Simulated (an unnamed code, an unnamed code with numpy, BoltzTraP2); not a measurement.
# InP: band edges, effective masses and transport, part 2 of 2

How do electrons and holes move in InP? Find the band edges, their curvature and the transport coefficients against doping.

unnamed code; DFT LDA, scalar-relativistic, plane waves, PAW.

So far, gap on the ground-state mesh (eV): step 2 (a first look on a coarse mesh) 0.478; step 3 (k-mesh 10×10×10, smearing width 0.02 eV) 0.482.

The database entry behind the starting cell differs from later determinations by our own check (0.1 to 0.3 % short, probably kX units), so it need not match the best structure at ambient conditions.

## (5) Curvature at the band edges

Central differences along 13 directions give the curvature at each extremum. Two step lengths are used, which the caption names.

The input, input.yaml:

```yaml
crystal:
  lattice:
    - [0.0, 2.9305, 2.9305]
    - [2.9305, 0.0, 2.9305]
    - [2.9305, 2.9305, 0.0]
  atoms:
    - { symbol: In, position: [0.0, 0.0, 0.0] }
    - { symbol: P, position: [0.75, 0.75, 0.75] }
kpoints:
  mp_grid: { grid: [10, 10, 10] }
hamiltonian:
  xc: lda
scf:
  occupations: { method: gaussian, width: 0.01 }
  n_extra_bands: 8
output:
  eigenvalues: true
  eigenstates:
    kpoints:
      - [0.0, 0.0, 0.0]
      - [0.0, 0.003731228, 0.003731228]
      - [0.003731228, 0.0, 0.003731228]
      - [0.003731228, 0.003731228, 0.0]
      - [0.002638377, 0.002638377, 0.005276754]
      - [-0.002638377, 0.002638377, 0.0]
      - [0.002638377, 0.005276754, 0.002638377]
      - [-0.002638377, 0.0, 0.002638377]
      [... 151 more points cut here ...]
checkpoint:
  read: start.run
  write: ck
  compress: false
  write_wavefunctions: false
  write_every: 100000
```

Started as:

```bash
$ dft run input.yaml --threads 2 --pin off --max-ram 5120MiB --backend cpu --events-out ev --progress --plain --runs-dir out
```

Numbers of over 12 decimals in the logs are rounded to 6 here.

Output:

```text
[...]
Crystal: 2 atoms, lattice volume = 50.333 Å³
Basis set: ecut = 420 eV, 941 PW (Γ)
Bands: 17, of which v1, the nominal top of the filled ones, is band 9 counted from 1 (8 counted from 0)
Symmetry: 24 space group operations
[...]
k-points: 47 of 1000 (time reversal used)
[...]
SCF iter   3: F=-6183.549331 eV  HF=-6183.549331 eV  |F-HF|=5.46e-11  |Δ(HF+E_count)|=  8.63e-10  Δρ=5.92e-7  dr2=1.49e-10  ethr=1.27e-11  ⟨swp⟩=1.1  Hψ=2028  notcnv=0
SCF 1 converged in 3 iterations: F = -6183.549331 eV  dr2 = 1.49e-10
[...]
SCF converged after 3 iterations
Free energy (F): -6183.549331 eV
[...]
Internal energy: -6183.549331 eV  (E = F + TS)
E sigma→0 (E₀):  -6183.549331 eV
Fermi energy:    6.982608 eV
[...]
--- Band table (eV; the first three rows and the last of 47) ---
  k-point 0: bands = [... 5 lower, -4.8165, 6.7414, 6.7414, 6.7414, 7.2236, 10.7000, 10.7000, 10.7000, ... 4 higher]
  k-point 1: bands = [... 5 lower, -4.7006, 5.5095, 6.6136, 6.6136, 8.0718, 10.7593, 10.8897, 10.8897, ... 4 higher]
  k-point 2: bands = [... 5 lower, -4.3672, 3.9675, 6.3253, 6.3253, 8.3924, 11.2691, 11.2691, 11.3740, ... 4 higher]
  k-point 46: bands = [... 5 lower, -2.3188, 0.9988, 3.7933, 3.8171, 10.4038, 10.6557, 12.7376, 13.1745, ... 4 higher]
```

The job ended after 3.8 s (2 threads of Intel Xeon 6975P-C (Granite Rapids), shared host; peak memory 0.37 GiB; 7.2 s of CPU time).

This step gave:

```
gap                             : 0.4823 eV
least direct gap at the extrema : 0.4823 eV
```

Principal masses from central differences at 0.008 and 0.03 1/Å; none where several bands meet, where no mass tensor could be fitted or where the gap at the point is too small for a parabola. Band extrema:

| band | point | k1 | k2 | k3 | valleys in the zone | degeneracy | E - E_VBM (eV) | direct gap there (eV) | m1 (m_e) | m2 (m_e) | m3 (m_e) | DOS mass of one valley (m_e) | conductivity mass (m_e) | non-parabolicity (1/eV) |
| --- | --- | --- | --- | --- | --- | --- | --- | --- | --- | --- | --- | --- | --- | --- |
| conduction | Γ | 0 | 0 | 0 | 1 | 1 | 0.4823 | 0.4823 | 0.0389 | 0.0389 | 0.0389 | 0.0389 | 0.0389 | 2 |
| conduction | L | 0 | 0 | -0.5 | 4 | 1 | 1.308 | 2.298 | 0.132 | 0.132 | 2.15 | 0.335 | 0.192 | - |
| valence | Γ | 0 | 0 | 0 | 1 | 3 | 0 | 0.4823 | - | - | - | - | - | - |

Cartesian directions of the cell. Directional masses, by row:

| band | point | branch from the edge | offset from the edge (eV) | m along 100 (m_e) | m along 010 (m_e) | m along 001 (m_e) | m along 110 (m_e) | m along 101 (m_e) | m along 011 (m_e) | m along 111 (m_e) |
| --- | --- | --- | --- | --- | --- | --- | --- | --- | --- | --- |
| conduction | Γ | 1 | 0 | 0.0389 | 0.0389 | 0.0389 | 0.039 | 0.039 | 0.039 | 0.0389 |
| conduction | L | 1 | 0 | 0.192 | 0.192 | 0.192 | 0.353 | 0.132 | 0.132 | 0.147 |
| valence | Γ | 1 | 0 | 0.412 | 0.412 | 0.412 | 2.5 | 2.5 | 2.5 | 0.944 |
| valence | Γ | 2 | 0 | 0.412 | 0.412 | 0.412 | 0.411 | 0.411 | 0.411 | 0.944 |
| valence | Γ | 3 | 0 | 0.0386 | 0.0386 | 0.0386 | 0.0357 | 0.0357 | 0.0357 | 0.035 |

The band alignment (eV, zero at the valence-band maximum):

|  | energy (eV) |
| --- | --- |
| conduction Γ | 0.48 |
| conduction L | 1.31 |
| valence Γ | 0.00 |
| valence Γ | 0.00 |
| valence Γ | 0.00 |

The refined gap is 0.482 eV, within a few meV of the value on the ground-state mesh. The valence top is threefold here, which spin–orbit coupling would split.

## (6) Transport from the interpolated bands

Boltzmann transport with one relaxation time: doping only moves the chemical potential, and τ drops out of the Seebeck and Hall coefficients.

This step: DFT LDA, scalar-relativistic, plane waves, PAW (unnamed code with numpy post-processing).

Numbers from this step:

* hole density-of-states mass at 300 K: 1.34 m_e, all valleys
* electron density-of-states mass at 300 K: 0.0543 m_e, all valleys; rough where light
* gap used: 0.4823 eV

Rigid bands, constant relaxation time; rows that the mesh does not resolve are left out; x, y and z agree. Transport, by row:

| T (K) | doping (cm^-3, + holes) | mu - E_VBM (eV) | S x (uV/K) | sigma/tau x (1/(Ω m s)) | kappa_e/tau x (W/(m K s)) | S² sigma/tau x (W/(m K² s)) | R_H, B along z (cm³/C) | Lorenz number (1e-8 V²/K²) | conductivity mass (m_e) | minority/majority carriers | mean S with tau ~ 1/DOS (uV/K) |
| --- | --- | --- | --- | --- | --- | --- | --- | --- | --- | --- | --- |
| 300 | -1.00e21 | 1.58 | -34.3 | 1.02e20 | 7.61e14 | 1.20e11 | -0.0049 | 2.48 | 0.275 | 1.10e-28 | 2.6 |
| 300 | -3.00e20 | 1.388 | -50.6 | 3.46e19 | 2.63e14 | 8.86e10 | -0.0175 | 2.54 | 0.245 | 6.30e-25 | 15 |
| 300 | -1.00e20 | 1.191 | -17.6 | 1.42e19 | 1.08e14 | 4.39e9 | -0.059 | 2.52 | 0.198 | 3.90e-21 | 9.1 |
| 300 | -3.00e19 | 0.9176 | -22.7 | 7.02e18 | 5.11e13 | 3.63e9 | -0.207 | 2.43 | 0.12 | 5.00e-16 | -4.6 |
| 300 | 1.00e17 | 0.1542 | 750.6 | 6.14e15 | 3.40e10 | 3.46e9 | 75.6 | 1.85 | 0.459 | 9.80e-6 | 679.2 |
| 300 | 1.00e18 | 0.0945 | 552.4 | 6.14e16 | 3.34e11 | 1.87e10 | 7.56 | 1.81 | 0.459 | 9.70e-8 | 496.8 |
| 300 | 3.00e18 | 0.0656 | 458 | 1.85e17 | 1.00e12 | 3.87e10 | 2.51 | 1.81 | 0.458 | 1.10e-8 | 403.3 |
| 300 | 1.00e19 | 0.0331 | 355.3 | 6.19e17 | 3.36e12 | 7.81e10 | 0.746 | 1.81 | 0.456 | 9.00e-10 | 302.9 |
| 300 | 3.00e19 | 6.00e-4 | 263 | 1.88e18 | 1.02e13 | 1.30e11 | 0.242 | 1.8 | 0.45 | 8.60e-11 | 216.9 |
| 300 | 1.00e20 | -0.0437 | 165.3 | 6.42e18 | 3.56e13 | 1.75e11 | 0.0683 | 1.85 | 0.439 | 4.60e-12 | 133 |
| 300 | 3.00e20 | -0.1079 | 88 | 1.91e19 | 1.21e14 | 1.48e11 | 0.0212 | 2.11 | 0.443 | 1.30e-13 | 62 |
| 300 | 1.00e21 | -0.2432 | 43 | 5.76e19 | 4.09e14 | 1.07e11 | 0.0057 | 2.37 | 0.489 | 2.10e-16 | 24.5 |
| 600 | -3.00e20 | 1.366 | -89 | 3.42e19 | 5.85e14 | 2.71e11 | -0.0176 | 2.85 | 0.247 | 1.30e-12 | 44.7 |
| 600 | -1.00e20 | 1.17 | -48.9 | 1.42e19 | 2.61e14 | 3.41e10 | -0.0598 | 3.05 | 0.198 | 1.80e-10 | 24.1 |
| 600 | -3.00e19 | 0.9052 | -48.1 | 6.82e18 | 9.75e13 | 1.58e10 | -0.211 | 2.38 | 0.124 | 1.00e-7 | -3.3 |
| 600 | -1.00e19 | 0.7201 | -79.7 | 3.15e18 | 4.14e13 | 2.00e10 | -0.641 | 2.19 | 0.0896 | 1.10e-5 | -23.6 |
| 600 | -1.00e18 | 0.4994 | -218.1 | 4.16e17 | 5.11e12 | 1.98e10 | -6.33 | 2.05 | 0.0683 | 0.0076 | -172.5 |
| 600 | -1.00e17 | 0.3914 | -303.5 | 7.29e16 | 4.15e12 | 6.71e9 | -35.2 | 9.49 | - | 0.38 | -321.6 |
| 600 | 1.00e17 | 0.3412 | -111.6 | 3.72e16 | 7.18e12 | 4.64e8 | -50.5 | 32.1 | - | 0.39 | -397.8 |
| 600 | 1.00e18 | 0.2468 | 549.6 | 6.73e16 | 4.51e12 | 2.03e10 | 3.03 | 11.2 | 0.423 | 0.01 | -419.4 |
| 600 | 3.00e18 | 0.1902 | 527.7 | 1.88e17 | 3.33e12 | 5.24e10 | 2.06 | 2.94 | 0.449 | 0.0012 | -19.1 |
| 600 | 1.00e19 | 0.127 | 433.2 | 6.23e17 | 6.93e12 | 1.17e11 | 0.657 | 1.85 | 0.453 | 1.00e-4 | 316.6 |
| 600 | 3.00e19 | 0.0674 | 340.1 | 1.87e18 | 1.99e13 | 2.16e11 | 0.219 | 1.77 | 0.453 | 1.10e-5 | 288.5 |
| 600 | 1.00e20 | -0.0044 | 239.2 | 6.21e18 | 6.76e13 | 3.56e11 | 0.0644 | 1.81 | 0.453 | 8.10e-7 | 197.6 |
| 600 | 3.00e20 | -0.0879 | 153.7 | 1.83e19 | 2.15e14 | 4.33e11 | 0.0206 | 1.96 | 0.461 | 5.40e-8 | 115.4 |
| 600 | 1.00e21 | -0.2339 | 82.8 | 5.69e19 | 7.53e14 | 3.90e11 | 0.00559 | 2.2 | 0.495 | 9.50e-10 | 50.6 |
| 900 | -1.00e20 | 1.131 | -88.8 | 1.42e19 | 4.60e14 | 1.12e11 | -0.0612 | 3.6 | 0.198 | 1.10e-6 | 30.2 |
| 900 | -3.00e19 | 0.8813 | -79.2 | 6.51e18 | 1.53e14 | 4.08e10 | -0.219 | 2.62 | 0.13 | 8.90e-5 | -8.6 |
| 900 | -1.00e19 | 0.6935 | -118.1 | 2.91e18 | 5.92e13 | 4.06e10 | -0.659 | 2.26 | 0.097 | 0.003 | -50.3 |
| 900 | -3.00e18 | 0.55 | -178.3 | 1.10e18 | 2.99e13 | 3.49e10 | -2.02 | 3.03 | - | 0.06 | -130 |
| 900 | -1.00e18 | 0.4749 | -192.5 | 5.66e17 | 3.47e13 | 2.10e10 | -3.9 | 6.81 | - | 0.33 | -188.2 |
| 900 | -1.00e17 | 0.4337 | -155 | 3.97e17 | 4.51e13 | 9.53e9 | -5.13 | 12.6 | - | 0.89 | -225.2 |
| 900 | 1.00e17 | 0.4246 | -137.7 | 3.70e17 | 4.79e13 | 7.01e9 | -5.32 | 14.4 | - | 0.9 | -233.4 |
| 900 | 1.00e18 | 0.3871 | -19.8 | 2.96e17 | 5.92e13 | 1.17e8 | -5.2 | 22.2 | - | 0.36 | -269.2 |
| 900 | 3.00e18 | 0.3291 | 253.7 | 2.98e17 | 6.08e13 | 1.92e10 | -1.95 | 22.7 | - | 0.083 | -316.4 |
| 900 | 1.00e19 | 0.241 | 433.5 | 6.41e17 | 3.68e13 | 1.20e11 | 0.353 | 6.38 | 0.444 | 0.0089 | -284 |
| 900 | 3.00e19 | 0.1541 | 384.5 | 1.82e18 | 3.86e13 | 2.69e11 | 0.195 | 2.36 | 0.466 | 9.80e-4 | 39.5 |
| 900 | 1.00e20 | 0.0531 | 288.2 | 5.99e18 | 1.01e14 | 4.98e11 | 0.0609 | 1.88 | 0.471 | 8.00e-5 | 205.8 |
| 900 | 3.00e20 | -0.0537 | 200.2 | 1.77e19 | 3.05e14 | 7.08e11 | 0.0198 | 1.91 | 0.478 | 6.80e-6 | 151.8 |
| 900 | 1.00e21 | -0.2171 | 117.8 | 5.58e19 | 1.05e15 | 7.74e11 | 0.00543 | 2.1 | 0.505 | 2.50e-7 | 76.6 |

Mean of the diagonal. Table of Seebeck coefficient by p-type doping:

| p-type doping (cm^-3) | 300 K (μV/K) | 600 K (μV/K) | 900 K (μV/K) |
| --- | --- | --- | --- |
| 1.0e17 | 751 | -112 | -138 |
| 1.0e18 | 552 | 550 | -19.8 |
| 3.0e18 | 458 | 528 | 254 |
| 1.0e19 | 355 | 433 | 434 |
| 3.0e19 | 263 | 340 | 384 |
| 1.0e20 | 165 | 239 | 288 |
| 3.0e20 | 88 | 154 | 200 |
| 1.0e21 | 43 | 82.8 | 118 |

Density of states against energy, zero at the valence-band maximum; read off at these points:

energy (eV), density of states (states/eV/cell) and a bar:
```
     -1.4       1.59 ##############################
     -1.2       1.54 #############################
     -1.0       1.51 #############################
     -0.8       0.93 #################
     -0.6       0.64 ############
     -0.4       0.46 #########
     -0.2       0.28 #####
      0.0       0.02 
      0.2       0.00 
      0.4       0.00 
      0.6       0.00 
      0.8       0.01 
      1.0       0.01 
      1.2       0.02 
      1.4       0.12 ##
      1.6       0.28 #####
      1.8       0.56 ###########
```

The hot, lightly doped rows show conduction by both carriers. Its onset is set by the gap, which a semilocal level does not get right.

Settings: bands on 20×20×20 points, 1607 star functions (5 a point), sums on 120×120×120; no shift of the gap.

The thermal density-of-states mass of electrons, 0.054 mₑ, differs from 0.039 mₑ from the curvature and the valley count: the sum on the mesh is rough for so light a band.

## (7) The same bands in BoltzTraP2

BoltzTraP2 reads the same dense bands, as an independent check.

This step: DFT LDA, scalar-relativistic, plane waves, PAW; rigid bands, constant relaxation time (BoltzTraP2 26.3.1).

Started as:

```bash
$ btp2 -vv -n 2 interpolate -m 10 -e -0.1 -E 0.1 boltztrap.boltztrap
$ btp2 -vv -n 2 integrate interpolation.bt2 300:801:250
```

Output:

```text
[... loader messages cut ...]
INFO    │ successfully loaded a VASP calculation
INFO    │ Fermi energy: 0.256606
INFO    │ Number of independent second-order linear response tensors: 1
INFO    │ Nvalence (before BANDANA) = 18.0
INFO    │ BANDANA output
INFO    │ 6 0.031847 0.247740 True
INFO    │ 7 0.120850 0.247740 True
INFO    │ 8 0.138442 0.247740 True
INFO    │ 9 0.265464 0.401340 True
INFO    │ 10 0.325533 0.432844 True
INFO    │ Nvalence (after BANDANA chops off low and high lying bands) = 6.0
INFO    │ there are 256 irreducible k points in the input
INFO    │ 2560 irreducible k points have been requested
INFO    │ 48 unique rotations
INFO    │ 122880 total k points in the sphere
INFO    │ 2934 irreducible k points have been generated
INFO    │ the interpolation took 1.44 s
INFO    │ about to save the results to <dir>
INFO    │ saving the results took 0.242 s
INFO    │ successfully loaded a BT2 calculation
INFO    │ Fermi energy: 0.256606
INFO    │ sucessfully loaded interpolation.bt2
INFO    │ rebuilding the bands took 2.55 s
INFO    │ computing the DOS took 1.18 s
INFO    │ smoothing the DOS took 0.000885 s
INFO    │ Temperatures: [300. 550. 800.]
INFO    │ Fermi level from DFT: 0.256606
INFO    │ Refined Fermi level: 0.256563
INFO    │ Intrinsic chemical potential for each T: [0.25656303 0.26079092 0.26272168]
INFO    │ Chemical potentials: [0.05536698 0.0558415  0.05631602 0.05679054 0.05726505 0.05773957
INFO    │  ...
INFO    │ computing the FD moments took 0.278 s
INFO    │ trace output file: interpolation.trace
INFO    │ conductivity/seebeck output file: interpolation.condtens
INFO    │ Hall coefficient output file: interpolation.halltens
INFO    │ JSON output file: interpolation.btj
```

It took 11 s on 2 threads; peak memory 0.71 GiB; 14 s of CPU time.

Resolved: 1.6 or more steps of the interpolation mesh to the thermal or Fermi wavevector, and some 400 points in the thermal shell; interpolated between the rows of .condtens and .halltens to the stated doping; x, y and z agree. Transport, by row:

| T (K) | doping (cm^-3, + holes) | mu - E_VBM (eV) | S x (uV/K) | sigma/tau x (1/(Ω m s)) | kappa_e/tau x (W/(m K s)) | R_H xyz, B along z (cm³/C) | resolved by the mesh |
| --- | --- | --- | --- | --- | --- | --- | --- |
| 300 | -1.00e21 | 1.58 | -33.2 | 1.02e20 | 7.63e14 | -0.00491 | yes |
| 300 | -3.00e20 | 1.388 | -51.9 | 3.52e19 | 2.58e14 | -0.0172 | yes |
| 300 | -1.00e20 | 1.19 | -11 | 1.43e19 | 1.03e14 | -0.0588 | no |
| 300 | -3.00e19 | 0.9166 | -23.1 | 7.51e18 | 4.60e13 | -0.195 | no |
| 300 | -1.00e19 | 0.7375 | -63.6 | 3.40e18 | 2.13e13 | -0.596 | no |
| 300 | -1.00e18 | 0.5349 | -110.6 | 4.64e17 | 2.94e12 | -6.38 | no |
| 300 | 1.00e18 | 0.0939 | 553.8 | 6.07e16 | 3.27e11 | 6.88 | yes |
| 300 | 1.00e19 | 0.0325 | 356.4 | 6.12e17 | 3.29e12 | 0.692 | yes |
| 300 | 3.00e19 | 1.00e-4 | 263.7 | 1.86e18 | 1.00e13 | 0.233 | yes |
| 300 | 1.00e20 | -0.0441 | 165.1 | 6.37e18 | 3.56e13 | 0.0706 | no |
| 300 | 3.00e20 | -0.1082 | 89.9 | 1.89e19 | 1.22e14 | 0.02 | yes |
| 300 | 1.00e21 | -0.243 | 41.8 | 5.71e19 | 4.13e14 | 0.00547 | yes |
| 550 | -1.00e21 | 1.567 | -62.3 | 1.00e20 | 1.36e15 | -0.00493 | yes |
| 550 | -3.00e20 | 1.371 | -84.2 | 3.44e19 | 5.25e14 | -0.0175 | yes |
| 550 | -1.00e20 | 1.175 | -42.9 | 1.41e19 | 2.30e14 | -0.0602 | yes |
| 550 | -3.00e19 | 0.9067 | -44.6 | 6.91e18 | 8.82e13 | -0.209 | no |
| 550 | -1.00e19 | 0.7233 | -76.5 | 3.18e18 | 3.81e13 | -0.631 | no |
| 550 | -1.00e18 | 0.5064 | -203.6 | 4.16e17 | 4.76e12 | -6.48 | no |
| 550 | 1.00e18 | 0.2195 | 590.8 | 6.38e16 | 1.99e12 | 5.16 | yes |
| 550 | 1.00e19 | 0.1092 | 424.4 | 6.20e17 | 6.09e12 | 0.655 | yes |
| 550 | 3.00e19 | 0.0543 | 330.9 | 1.86e18 | 1.81e13 | 0.218 | yes |
| 550 | 1.00e20 | -0.0129 | 230.1 | 6.21e18 | 6.21e13 | 0.0644 | yes |
| 550 | 3.00e20 | -0.0926 | 145.5 | 1.84e19 | 1.98e14 | 0.0204 | yes |
| 550 | 1.00e21 | -0.2359 | 76.1 | 5.69e19 | 7.01e14 | 0.00556 | yes |
| 800 | -1.00e21 | 1.549 | -88.2 | 9.80e19 | 1.90e15 | -0.00494 | yes |
| 800 | -3.00e20 | 1.344 | -111.9 | 3.40e19 | 8.23e14 | -0.0177 | yes |
| 800 | -1.00e20 | 1.146 | -75.3 | 1.42e19 | 3.93e14 | -0.0612 | yes |
| 800 | -3.00e19 | 0.8897 | -67.7 | 6.62e18 | 1.31e14 | -0.216 | yes |
| 800 | -1.00e19 | 0.7033 | -106.8 | 2.99e18 | 5.13e13 | -0.65 | no |
| 800 | -1.00e18 | 0.4747 | -217.9 | 4.57e17 | 1.72e13 | -5.21 | no |
| 800 | 1.00e18 | 0.347 | 96.2 | 1.61e17 | 3.63e13 | -7.34 | yes |
| 800 | 1.00e19 | 0.2011 | 451.9 | 6.19e17 | 1.78e13 | 0.528 | yes |
| 800 | 3.00e19 | 0.1232 | 374.2 | 1.82e18 | 2.90e13 | 0.204 | yes |
| 800 | 1.00e20 | 0.0319 | 274.5 | 6.04e18 | 8.86e13 | 0.0615 | yes |
| 800 | 3.00e20 | -0.0668 | 186.7 | 1.78e19 | 2.73e14 | 0.0199 | yes |
| 800 | 1.00e21 | -0.2235 | 106.7 | 5.61e19 | 9.55e14 | 0.00545 | yes |

Where its mesh resolves the carriers it lies within 2 µV/K of the own sums, in the mean over directions.

## (8) What came out

```json
{
  "gap": "0.482 eV, direct",
  "valence-band maximum": "Γ",
  "conduction-band minimum": "Γ",
  "electron masses (mₑ)": "0.0389, 0.0389, 0.0389",
  "hole masses along [100], from the top branch down (mₑ)": "0.412, 0.412, 0.0386",
  "hole masses along [111], from the top branch down (mₑ)": "0.944, 0.944, 0.035",
  "Seebeck coefficient at 300 K, p-type 1e19 cm⁻³ (x, y, z)": "355, 355, 355 µV/K"
}
```

What this shows: InP has a direct gap of 0.48 eV at this level, from Γ to Γ, with conductivity masses of 0.039 mₑ (from the curvature) for electrons and 0.46 mₑ (thermal average) for holes. The conduction valley is nearly isotropic. It turns non-parabolic quickly (2 per eV), so the mass rises with filling. The valence top is 3-fold degenerate, so holes have several branches whose masses depend on direction. Spin–orbit coupling, left out here, would split a branch off, which lowers the hole density of states and the p-type Seebeck coefficient. At 1e20 cm⁻³ and 300 K the power factor over τ is larger for holes, by a factor of 40; equal relaxation times are assumed, which favours heavy bands. At low doping and high temperature, carriers excited across this gap cut the Seebeck coefficient and raise the Lorenz number. BoltzTraP2 and the finer own interpolation differ by 1 µV/K in the median over 7 shared points, 2 at most. In a two-band k·p picture mₑ/m* = 1 + E_P/E_g, which gives a Kane energy of 12 eV: the mass scales with the gap, so a level that opens the gap makes the electrons heavier. Between 1e17 and 1e18 cm⁻³ the Seebeck coefficient of holes falls by 198 µV/K, the (k/e) ln 10 = 198 µV/K a decade of a non-degenerate gas. The Lorenz number goes from 1.85 there (1.86 for one parabolic band at constant τ) to 2.37 at 1e21 cm⁻³, near the degenerate limit of 2.44, in 1e-8 V²/K². Semilocal functionals usually give gaps that are too small, and light masses that are too light along with them. Spin–orbit coupling is left out, which can shift and split bands of the heavier elements. The cell is held at the given size, where this functional leaves a pressure of -1.2 GPa; gaps, masses and elastic constants belong to that cell.

[Launcher and loader lines and one remark on files are left out of these logs.]

[Logs are printed without paths, hosts, clocks, repeated set-up lines and the standing remarks that a program may print on its own settings, such as how far it seeks lower states.]

[Hosts, paths, dates, database ids (printed as entryN), source tags and the programs' standing remarks are cut or masked in the printed files.]
